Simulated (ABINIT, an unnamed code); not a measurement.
# Do two plane-wave codes agree on K2NaScF6 (Fm-3m)?, part 2 of 2

Wanted: a cross-check of GW on K2NaScF6 (Fm-3m) between programs and kinds of potentials.

ABINIT 10.8.3 and the unnamed code; LDA and many-body steps on it, plane waves. Known limits of the many-body steps: not at the basis limit; coarse k mesh.

So far. Step 3 (Screening, 2×2×2 mesh, 225 bands, screening to 141.5 eV): Local fields lower ε∞ by 9 %. On a Γ-centred mesh this coarse the value itself is usually too large, while a short band sum pulls it down. Step 4 (ABINIT, norm-conserving, Godby-Needs plasmon pole): The gap on the mesh goes from 6.65 eV to 10.41 eV, a correction of +3.76 eV.

**6. ABINIT, norm-conserving, contour deformation**

This step: G0W0 on LDA, plane waves, norm-conserving pseudopotentials.

Input file run.abi:

```
acell 3*1.0 Angstrom
rprim 
  -0.000000000000 4.235850000000 4.235850000000
  4.235850000000 -0.000000000000 4.235850000000
  4.235850000000 4.235850000000 -0.000000000000
ntypat 4
znucl 19 11 21 9
natom 10
typat 1 1 2 3 4 4 4 4 4 4
xred 
  0.250000000000 0.250000000000 0.250000000000
  0.750000000000 0.750000000000 0.750000000000
  0.500000000000 0.500000000000 0.500000000000
  0.000000000000 0.000000000000 0.000000000000
  0.765800000000 0.234200000000 0.234200000000
  0.234200000000 0.765800000000 0.234200000000
  0.234200000000 0.765800000000 0.765800000000
  0.765800000000 0.234200000000 0.765800000000
  0.234200000000 0.234200000000 0.765800000000
  0.765800000000 0.765800000000 0.234200000000
pp_dirpath "pseudos"
pseudos "K.upf, Na.upf, Sc.upf, F.upf"
ecut 38
ngkpt 2 2 2
nshiftk 1
shiftk 0 0 0
kptopt 1
chksymbreak 0
istwfk *1
occopt 1
irdwfk 1
optdriver 4
nband 225
gwcalctyp 2
ecutsigx 38
symsigma 1
nkptgw 1
kptgw 
  0.0000000000 0.0000000000 0.0000000000
bdgw 
  38 44
ecuteps 5.2
irdscr 1
indata_prefix "in"
outdata_prefix "out"
tmpdata_prefix "tmp"
```

The run is started by

```sh
> OMP_NUM_THREADS=1 mpirun -n 4 abinit run.abi > log
```

Numbers of over 12 decimals in the logs are rounded to 6 here.

Output:

```text
.Version 10.8.3 of ABINIT. v10.8.2 released Aug 2026.

 Symmetries : space group Fm -3 m (#225); Bravais cF (face-center cubic)
[... echo of the input left out ...]
== DATASET  1 ==================================================================
-   mpi_nproc: 4, omp_nthreads: 1 (-1 if OMP is not activated)

--- !DatasetInfo
iteration_state: {dtset: 1, }
dimensions: {natom: 10, nkpt: 3, mband: 225, nsppol: 1, nspinor: 1, nspden: 1, mpw: 11575, }
cutoff_energies: {ecut:  38.0, pawecutdg:  -1.0, }
electrons: {nelect:   8.00000000E+01, charge:   0.00000000E+00, occopt:   1.00000000E+00, tsmear:   1.00000000E-02, }

 SIGMA: Calculation of the GW corrections

 Based on a program developped by R.W. Godby, V. Olevano, G. Onida, and L. Reining.
 Incorporated in ABINIT by V. Olevano, G.-M. Rignanese, and M. Torrent.
.Using double precision arithmetic ; gwpc =  8

[... cell and pseudopotentials left out ...]
--------------------------------------------------------------------------------

 ==== K-mesh for the wavefunctions ====
 Number of points in the irreducible wedge :     3
[... list of points left out ...]
 Together with 48 symmetry operations and time-reversal symmetry
 yields     8 points in the full Brillouin Zone.

 ==== Q-mesh for screening function ====
 Number of points in the irreducible wedge :     3
[... list of points left out ...]
 Together with 48 symmetry operations and time-reversal symmetry
 yields     8 points in the full Brillouin Zone.

 vcoul_init : cutoff-mode = AUXILIARY_FUNCTION
 q-points for optical limit:   1
     1)      0.000010    0.000020    0.000030
 setmesh: FFT mesh size selected  =    64x   64x   64
          total number of points  =       262144

 Number of electrons calculated from density =   80.0000; Expected =   80.0000
[...]
number of symmetry operations                      48
 number of k-points in BZ                            8
 number of q-points in BZ                            8
 number of frequencies for dSigma/dE                 9
 frequency step for dSigma/dE [eV]                0.25
 number of omega for Sigma on real axis              0
 max omega for Sigma on real axis  [eV]           0.00
 zcut for avoiding poles [eV]                     0.10

 EPSILON^-1 parameters (SCR file):
 dimension of the eps^-1 matrix on file            561
 dimension of the eps^-1 matrix used               561
 number of plane-waves for wavefunctions         11575
 number of bands                                   225
 number of q-points in IBZ                           3
 number of frequencies                              24
 number of real frequencies                         16
 number of imag frequencies                          8

 matrix elements of self-energy operator (all in [eV])

 Perturbative Calculation

--- !SelfEnergy_ee
iteration_state: {dtset: 1, }
kpoint     : [   0.000,    0.000,    0.000, ]
spin       : 1
KS_gap     :    6.651
QP_gap     :   10.370
Delta_QP_KS:    3.720
data: !SigmaeeData |
     Band     E0 <VxcDFT>   SigX SigC(E0)      Z dSigC/dE  Sig(E)    E-E0       E
       38  -0.630 -22.370 -29.691   5.084   0.786  -0.273 -24.128  -1.758  -2.388
       38   0.000   0.000   0.000   0.000   0.000   0.000   0.000   0.000   0.000
       39  -0.630 -22.370 -29.691   5.084   0.786  -0.273 -24.128  -1.758  -2.388
[...]
44   6.774 -18.434 -10.215  -3.834   0.816  -0.226 -14.857   3.577  10.351
       44   0.000   0.000   0.000  -0.000   0.000   0.000  -0.000  -0.000  -0.000

== END DATASET(S) ==============================================================
================================================================================

 -outvars: echo values of variables after computation  --------
           etotal      0.0000000000E+00
            nband         225
             nkpt           3
          spgroup         225
 [... the other variables as echoed above ...]

 Calculation completed.
```

This step gave:

```yaml
g0w0_gap_on_the_points_computed: 10.37 eV
starting_gap_on_the_mesh: 6.651 eV
k_of_the_valence_top: 0, 0, 0
k_of_the_conduction_bottom: 0, 0, 0
z_at_the_valence_top: 0.786
z_at_the_conduction_bottom: 0.889
least_direct_g0w0_gap_on_the_computed_points: 10.37 eV
```

Against G0W0 in ABINIT (2×2×2 mesh, 225 bands, screening to 141.5 eV, Godby-Needs plasmon pole), the gap moves by −0.037 eV.

**7. The unnamed code, norm-conserving, Godby-Needs plasmon pole**

This step: unnamed code; G0W0 on LDA, plane waves, norm-conserving pseudopotentials.

Now the one-shot GW correction: screening in the RPA, then the self-energy of the levels asked for.

Input file input.yaml:

```yaml
crystal:
  lattice:
    - [0.0, 4.23585, 4.23585]
    - [4.23585, 0.0, 4.23585]
    - [4.23585, 4.23585, 0.0]
  atoms:
    - { symbol: K, position: [0.25, 0.25, 0.25] }
    - { symbol: K, position: [0.75, 0.75, 0.75] }
    - { symbol: Na, position: [0.5, 0.5, 0.5] }
    - { symbol: Sc, position: [0.0, 0.0, 0.0] }
    - { symbol: F, position: [0.7658, 0.2342, 0.2342] }
    - { symbol: F, position: [0.2342, 0.7658, 0.2342] }
    - { symbol: F, position: [0.2342, 0.7658, 0.7658] }
    - { symbol: F, position: [0.7658, 0.2342, 0.7658] }
    - { symbol: F, position: [0.2342, 0.2342, 0.7658] }
    - { symbol: F, position: [0.7658, 0.7658, 0.2342] }
kpoints:
  mp_grid: { grid: [2, 2, 2] }
hamiltonian:
  xc: lda
  pseudopotentials: { kind: nc, accuracy: standard }
scf:
  occupations: { method: fixed }
gw:
  n_empty_bands: 185
  ecut_chi: 141.5
  qp_bands: [v2, c2]
  qp_kpoints: [[0.0, 0.0, 0.0]]
  screening: { model: godby_needs }
  pair_densities: pseudo
  plasmon_pole_fit_frequency: 26.9387
basis:
  ecutwfc: 1034.03
```

The run is started by

```sh
> dft run input.yaml --threads 4 --pin off --max-ram 14745MiB --backend cpu --events-out ev --progress --plain --runs-dir out
```

Output:

```text
Warning: basis.ecutwfc = 1034.03 eV is below the records' recommended 1197.300995 eV, and the density's cutoff is lower with it unless basis.ecutrho_ratio is high enough to keep the records' density cutoff: compare with a run at a higher cutoff
Engine: dft, aarch64-unknown-linux-gnu
Pseudopotentials: kind: nc
Pseudopotential: K, nc, valence charge 9, recommended cutoff 979.609905 eV (normal), K.nc.paw (PseudoDojo's, or run here from an input of PseudoDojo's; its table is named by hamiltonian.pseudopotentials.accuracy)
Pseudopotential: Na, nc, valence charge 9, recommended cutoff 1197.300995 eV (normal), Na.nc.paw (PseudoDojo's, or run here from an input of PseudoDojo's; its table is named by hamiltonian.pseudopotentials.accuracy)
Pseudopotential: Sc, nc, valence charge 11, recommended cutoff 1061.244064 eV (normal), Sc.nc.paw (PseudoDojo's, or run here from an input of PseudoDojo's; its table is named by hamiltonian.pseudopotentials.accuracy)
Pseudopotential: F, nc, valence charge 7, recommended cutoff 1142.878222 eV (normal), F.nc.paw (PseudoDojo's, or run here from an input of PseudoDojo's; its table is named by hamiltonian.pseudopotentials.accuracy)
Functional definition: SPW92
  exchange = slater_x
  correlation = pw_c
Crystal: 10 atoms, lattice volume = 152.003 Å³
Basis set: ecut = 1034.03 eV, 11575 PW (Γ)
Bands: 50, of which v1, the nominal top of the filled ones, is band 40 counted from 1 (39 counted from 0)
Symmetry: 48 space group operations
Space group: Fm-3m (ITA 225), of the structure as read, at distance tolerance 5.3e-5 Å
k-points: 3 of 8
Non-local potential: K, projectors of the file, l = 0: 2, l = 1: 2, l = 2: 2
Non-local potential: Na, projectors of the file, l = 0: 2, l = 1: 2
Non-local potential: Sc, projectors of the file, l = 0: 2, l = 1: 2, l = 2: 2
Non-local potential: F, projectors of the file, l = 0: 2, l = 1: 2, l = 2: 1
Initial density: superposition of atomic densities (chi_scale 0.1, normalization cell, long waves kept (reshape's long-wave potential 0.01 eV rms))
Initial wavefunctions: pseudopotential atomic-orbital guess
Functional: x = slater, c = lda
SCF iter   1: F=—  HF=-8228.194340 eV  |F-HF|=—  |Δ(HF+E_count)|=         —  Δρ=1.62e-1  dr2=3.37e1  ethr=3.10e-3  ⟨swp⟩=6.3  Hψ=623  notcnv=0  defer=20
preconditioner: auto → Resta (q_TF=auto, 2.451 Å⁻¹)  ε∞=3.9  [insulator: Δε(μ)=3.724 eV  Ē_g=13.807 eV  n_scr=26 (ndim 8)  ℏωp=23.3 eV  f_vac=0.000  ε∞_Penn≈3.9]
SCF iter   2: F=—  HF=-8219.314751 eV  |F-HF|=—  |Δ(HF+E_count)|=    8.88e0  Δρ=5.29e-2  dr2=3.67e0  ethr=3.10e-3  ⟨swp⟩=6.0  Hψ=421  notcnv=0  defer=18
SCF iter   3: F=—  HF=-8218.153507 eV  |F-HF|=—  |Δ(HF+E_count)|=    1.16e0  Δρ=1.90e-2  dr2=9.11e-1  ethr=3.10e-3  ⟨swp⟩=4.3  Hψ=265  notcnv=0  defer=21
SCF iter   4: F=—  HF=-8217.716118 eV  |F-HF|=—  |Δ(HF+E_count)|=   4.37e-1  Δρ=6.93e-3  dr2=8.21e-2  ethr=1.14e-3  ⟨swp⟩=4.0  Hψ=295  notcnv=0  defer=21
SCF iter   5: F=—  HF=-8217.686508 eV  |F-HF|=—  |Δ(HF+E_count)|=   2.96e-2  Δρ=1.81e-3  dr2=4.69e-3  ethr=1.03e-4  ⟨swp⟩=3.0  Hψ=273  notcnv=0  defer=20
SCF iter   6: F=—  HF=-8217.686592 eV  |F-HF|=—  |Δ(HF+E_count)|=   8.41e-5  Δρ=4.68e-4  dr2=2.00e-4  ethr=5.87e-6  ⟨swp⟩=2.0  Hψ=227  notcnv=0  defer=22
SCF iter   7: F=—  HF=-8217.686695 eV  |F-HF|=—  |Δ(HF+E_count)|=   1.04e-4  Δρ=6.81e-5  dr2=4.54e-6  ethr=2.49e-7  ⟨swp⟩=2.0  Hψ=221  notcnv=0  defer=20
SCF iter   8: F=—  HF=-8217.686698 eV  |F-HF|=—  |Δ(HF+E_count)|=   2.33e-6  Δρ=1.85e-5  dr2=3.37e-7  ethr=5.68e-9  ⟨swp⟩=2.0  Hψ=265  notcnv=0  defer=20
SCF iter   9: F=-8217.686698 eV  HF=-8217.686698 eV  |F-HF|=9.99e-9  |Δ(HF+E_count)|=   4.28e-8  Δρ=3.97e-6  dr2=3.45e-8  ethr=1.25e-10  ⟨swp⟩=17.7  Hψ=869  notcnv=0
SCF 1 converged in 9 iterations: F = -8217.686698 eV  dr2 = 3.45e-8
NSCF: frozen V_eff on 3 k-points
G₀W₀ screening: q 1/3
[... further progress lines ...]
NSCF: frozen V_eff on 1 k-points
NSCF: frozen V_eff on 1 k-points
SCF converged after 9 iterations
Free energy (F): -8217.686698 eV
Harris-Foulkes:  -8217.686698 eV  (|F-HF|=9.99e-9)
Internal energy: -8217.686698 eV  (E = F + TS)
E sigma→0 (E₀):  -8217.686698 eV
Fermi energy:    1.207209 eV
--- Per-component energies (eV) ---
  E_band       = -814.884839
  E_kinetic    = 4427.692947
  E_local      = -7931.949080  (includes V_loc(G=0)·N_el)
  E_nonlocal   = -549.836695
  E_hartree    = 2514.404950
  E_xc         = -1624.907177
  E_vxc        = -1789.593017  (∫ρ·V_xc dr)
  E_ewald      = -5053.091643
  E_smearing   = -0.000000  (= −TS)
  E_closure    = 0.000000  (closes the sum)
  Σ components = -8217.686698   (vs F -8217.686698, Δ=0.00e0)
--- Band table (eV) ---
  k-point 0: bands = [... 36 lower, 0.9497, 1.2072, 1.2072, 1.2072, 7.8550, 8.6090, 8.6090, 8.6090, ... 6 higher]
  k-point 1: bands = [... 36 lower, 0.8715, 0.9721, 0.9721, 1.0539, 8.6842, 8.6986, 8.6986, 9.9581, ... 6 higher]
  k-point 2: bands = [... 36 lower, 0.7591, 0.8412, 0.8412, 1.1935, 8.6724, 8.7760, 8.7760, 10.0510, ... 6 higher]
--- G₀W₀: ω_p = 26.9387 eV, 8 q-points, 185 empty bands' worth ---
  eigenvalues of the whole cell's RPA ε∞ on this k-mesh (on a slab, of 1 + 4πα/V) = 2.0653, 2.0653, 2.0653; static W/v taken at q = 0 is 0.484183
  GN-PPA: 584290/2697553 pairs with Re ω̃² < 0 across q-mesh
  bands read: the sum over 225 bands ends inside a degenerate multiplet in 1 slot, whose members it reads at an even weight; the widest, k=1: bands 225 to 226 (counted from 1) at 1/2 each
    ik  band        ε_KS         Σx   Σc(E_QP)       V_xc       Z   E_QP_lin       E_QP  E_QP is
     0    39      1.2072   -30.3243     5.8329   -22.3687  0.8033    -0.9461    -0.9155  root
     0    40      1.2072   -30.3243     5.8329   -22.3687  0.8033    -0.9461    -0.9155  root
     0    41      7.8550    -4.7232    -3.1256    -9.6486  0.8910     9.6657     9.6547  root
     0    42      8.6090   -10.2175    -4.7415   -18.4345  0.8319    12.1249    12.0845  root
```

The job ended after 23 s (4 threads; peak memory 1.3 GiB).

This step gave:

```
G0W0 gap on the points computed : 10.57 eV
starting gap on the mesh        : 6.648 eV
Z at the valence top            : 0.8033
Z at the conduction bottom      : 0.8910
k of the valence top            : 0, 0, 0
k of the conduction bottom      : 0, 0, 0
gap by the linearised equation  : 10.61 eV
```

Against G0W0 in ABINIT (2×2×2 mesh, 225 bands, screening to 141.5 eV, Godby-Needs plasmon pole), the gap moves by +0.163 eV.

**8. The unnamed code, PAW, contour deformation**

This step: G0W0 on LDA, plane waves, PAW.

Edit input.yaml of step 7 so:

```diff
@@ -20,3 +20,2 @@
   xc: lda
-  pseudopotentials: { kind: nc, accuracy: standard }
 scf:
@@ -28,6 +27,2 @@
   qp_kpoints: [[0.0, 0.0, 0.0]]
-  screening: { model: godby_needs }
-  pair_densities: pseudo
-  plasmon_pole_fit_frequency: 26.9387
-basis:
-  ecutwfc: 1034.03
+  screening: { model: contour_deformation }
```

Output:

```text
[...]
Crystal: 10 atoms, lattice volume = 152.003 Å³
Basis set: ecut = 420 eV, 2975 PW (Γ)
Bands: 50, of which v1, the nominal top of the filled ones, is band 40 counted from 1 (39 counted from 0)
Symmetry: 48 space group operations
[...]
k-points: 3 of 8
[...]
SCF iter   1: F=—  HF=-11327.390515 eV  |F-HF|=—  |Δ(HF+E_count)|=         —  Δρ=1.80e-2  dr2=3.59e-1  ethr=1.77e-3  ⟨swp⟩=4.3  Hψ=543  notcnv=0  defer=20
[...]
SCF iter   7: F=-11327.286277 eV  HF=-11327.286277 eV  |F-HF|=6.75e-9  |Δ(HF+E_count)|=   3.21e-7  Δρ=2.83e-6  dr2=9.75e-9  ethr=1.25e-10  ⟨swp⟩=9.3  Hψ=564  notcnv=0
SCF 1 converged in 7 iterations: F = -11327.286277 eV  dr2 = 9.75e-9
[...]
NSCF: frozen V_eff on 3 k-points
G₀W₀ screening: q 1/3
[... further progress lines ...]
[...]
SCF converged after 7 iterations
Free energy (F): -11327.286277 eV
[...]
Internal energy: -11327.286277 eV  (E = F + TS)
E sigma→0 (E₀):  -11327.286277 eV
Fermi energy:    1.179645 eV
[...]
--- Band table (eV) ---
  k-point 0: bands = [... 36 lower, 0.9290, 1.1796, 1.1796, 1.1796, 7.8104, 8.5611, 8.5611, 8.5611, ... 6 higher]
  k-point 1: bands = [... 36 lower, 0.8496, 0.9434, 0.9434, 1.0256, 8.6363, 8.6514, 8.6514, 9.9169, ... 6 higher]
  k-point 2: bands = [... 36 lower, 0.7291, 0.8193, 0.8193, 1.1656, 8.6243, 8.7295, 8.7295, 10.0038, ... 6 higher]
--- G₀W₀: contour deformation, 5 samples at zero and on the imaginary axis and 0 off it, 8 q-points, 185 empty bands' worth ---
[...]
`?` marks the rows in doubt; gw_qp.tsv's column doubts and the gw_qp event give each row's grounds
[...]
0    39      1.1796   -31.5788     5.9030   -23.9162  0.7796    -0.6181    -0.5800  root
     0    40      1.1796   -31.5788     5.9030   -23.9162  0.7796    -0.6181    -0.5800  root
     0    41      7.8104    -5.5731    -3.1354   -10.5860  0.8825     9.7087     9.6879  root
     0    42      8.5611   -11.2849    -5.1995   -20.0379  0.8140    12.2752    12.1146  root ?
```

The job ended after 9.8 s (4 threads; peak memory 0.69 GiB).

Numbers from this step:

| Property | Result |
| --- | --- |
| G0W0 gap on the points computed | 10.27 eV |
| starting gap on the mesh | 6.631 eV |
| Z at the valence top | 0.7796 |
| Z at the conduction bottom | 0.8825 |
| k of the valence top | 0, 0, 0 |
| k of the conduction bottom | 0, 0, 0 |
| gap by the linearised equation | 10.33 eV |

Against G0W0 in ABINIT (2×2×2 mesh, 225 bands, screening to 141.5 eV, contour deformation), the gap moves by −0.102 eV.

**9. The unnamed code, norm-conserving, contour deformation**

This step: G0W0 on LDA, plane waves, norm-conserving pseudopotentials.

Edit input.yaml of step 8 so:

```diff
@@ -20,2 +20,3 @@
   xc: lda
+  pseudopotentials: { kind: nc, accuracy: standard }
 scf:
@@ -28 +29,4 @@
   screening: { model: contour_deformation }
+  pair_densities: pseudo
+basis:
+  ecutwfc: 1034.03
```

Output:

```text
[...]
Crystal: 10 atoms, lattice volume = 152.003 Å³
Basis set: ecut = 1034.03 eV, 11575 PW (Γ)
Bands: 50, of which v1, the nominal top of the filled ones, is band 40 counted from 1 (39 counted from 0)
Symmetry: 48 space group operations
[...]
k-points: 3 of 8
[...]
k-point 2: bands = [... 36 lower, 0.7591, 0.8412, 0.8412, 1.1935, 8.6724, 8.7760, 8.7760, 10.0510, ... 6 higher]
[...]
0    39      1.2072   -30.3243     5.8887   -22.3687  0.7827    -0.9137    -0.8597  root
     0    40      1.2072   -30.3243     5.8887   -22.3687  0.7827    -0.9137    -0.8597  root
     0    41      7.8550    -4.7232    -3.1363    -9.6486  0.8825     9.6627     9.6441  root
     0    42      8.6090   -10.2175    -4.8998   -18.4345  0.8159    12.0611    11.9263  root ?
[key lines of the parts left out:]
SCF converged after 9 iterations
Free energy (F): -8217.686698 eV
Fermi energy:    1.207209 eV
```

Run time: 19 s. Hardware: 4 threads; peak memory 1.3 GiB; 72 s of CPU time.

Numbers from this step:

- G0W0 gap on the points computed: 10.50 eV
- starting gap on the mesh: 6.648 eV
- k of the valence top: 0, 0, 0
- k of the conduction bottom: 0, 0, 0
- gap by the linearised equation: 10.58 eV

Against G0W0 in ABINIT (2×2×2 mesh, 225 bands, screening to 141.5 eV, contour deformation), the gap moves by +0.134 eV.

**10. Side by side**

Times are wall times on the hardware named with each run, good to a factor of about two. A run's time includes the screening step that it read.

```
                                              run   mesh  bands  screening cutoff (eV)  DFT gap (eV)  gap on the mesh (eV)  direct (eV)  ε∞ used     time
ABINIT, norm-conserving, Godby-Needs plasmon pole  2×2×2    225                  141.5         6.651                10.407       10.407     2.06        -
     ABINIT, norm-conserving, contour deformation  2×2×2    225                  141.5         6.651                10.370       10.370     2.06        -
unnamed code, norm-conserving, Godby-Needs plasmon pole  2×2×2    225                  141.5         6.648                10.570            -     2.07     23 s
                unnamed, PAW, contour deformation  2×2×2    225                  141.5         6.631                10.268            -     2.07    9.8 s
    unnamed, norm-conserving, contour deformation  2×2×2    225                  141.5         6.648                10.504            -     2.07     19 s
```

**11. Outcome**

```json
{
  "ABINIT, norm-conserving, Godby-Needs plasmon pole": "10.407 eV",
  "ABINIT, norm-conserving, contour deformation": "10.370 eV",
  "unnamed code, norm-conserving, Godby-Needs plasmon pole": "10.570 eV",
  "unnamed code, PAW, contour deformation": "10.268 eV",
  "unnamed code, norm-conserving, contour deformation": "10.504 eV",
  "known limits": "not at the basis limit; coarse k mesh"
}
```

unnamed code, norm-conserving, Godby-Needs plasmon pole lies +0.163 eV from ABINIT, norm-conserving, Godby-Needs plasmon pole; the starts differ by −0.003 eV and the shifts by +0.166 eV. The unnamed code solves the quasiparticle equation for its root while ABINIT linearises it; linearised, the unnamed code gives 10.612 eV, +0.205 eV from ABINIT. The unnamed code, PAW, contour deformation lies −0.102 eV from ABINIT, norm-conserving, contour deformation; the starts differ by −0.020 eV and the shifts by −0.082 eV. The unnamed code solves the quasiparticle equation for its root while ABINIT linearises it; linearised, the unnamed code gives 10.327 eV, −0.043 eV from ABINIT. The unnamed code, norm-conserving, contour deformation lies +0.134 eV from ABINIT, norm-conserving, contour deformation; the starts differ by −0.003 eV and the shifts by +0.137 eV. The unnamed code solves the quasiparticle equation for its root while ABINIT linearises it; linearised, the unnamed code gives 10.576 eV, +0.206 eV from ABINIT. Rows with PAW differ in potentials and in the treatment of core-valence exchange; only pairs with norm-conserving files and the same frequency model test the programs themselves. The unnamed code builds its density on the GW mesh itself and its time holds the whole chain; ABINIT read a density from a denser mesh. Bands and cutoff are finite, so the gap is not at the basis limit. The miss can reach some tenths of an eV and take either sign; the mesh is an error of its own. In the G0W0 runs levels were corrected at 1 k point alone, so a gap called «on the mesh» is the least over those, and an edge elsewhere would be missed. The 2×2×2 mesh is coarse for this cell (its supercell is 12 Å along the shortest edge). The RPA ε∞ on it, from the LDA start, is 2.07; such meshes misread the long-range screening, most where the gap is narrow.

[Paths, hosts, dates, memory and timing lines, banners, echoed tables and standing remarks are left out of the program output.]

[Logs are printed without paths, hosts, clocks, repeated set-up lines and the standing remarks that a program may print on its own settings, such as how far it seeks lower states.]

[Runs of the session that timed out or met a known fault of the program may be left out.]

[Hosts, paths, dates, database ids (printed as entryN), source tags and the programs' standing remarks are cut or masked in the printed files.]

[G0W0 gaps are taken among the corrected bands and points alone; a level outside them can change the order at an edge.]

[Where the unnamed code stands beside ABINIT at settings called matched, ABINIT's density can come from a denser mesh and the files from another edition; pairs whose starting gaps differed by over 0.03 eV were left out, so agreement reads better than it is.]
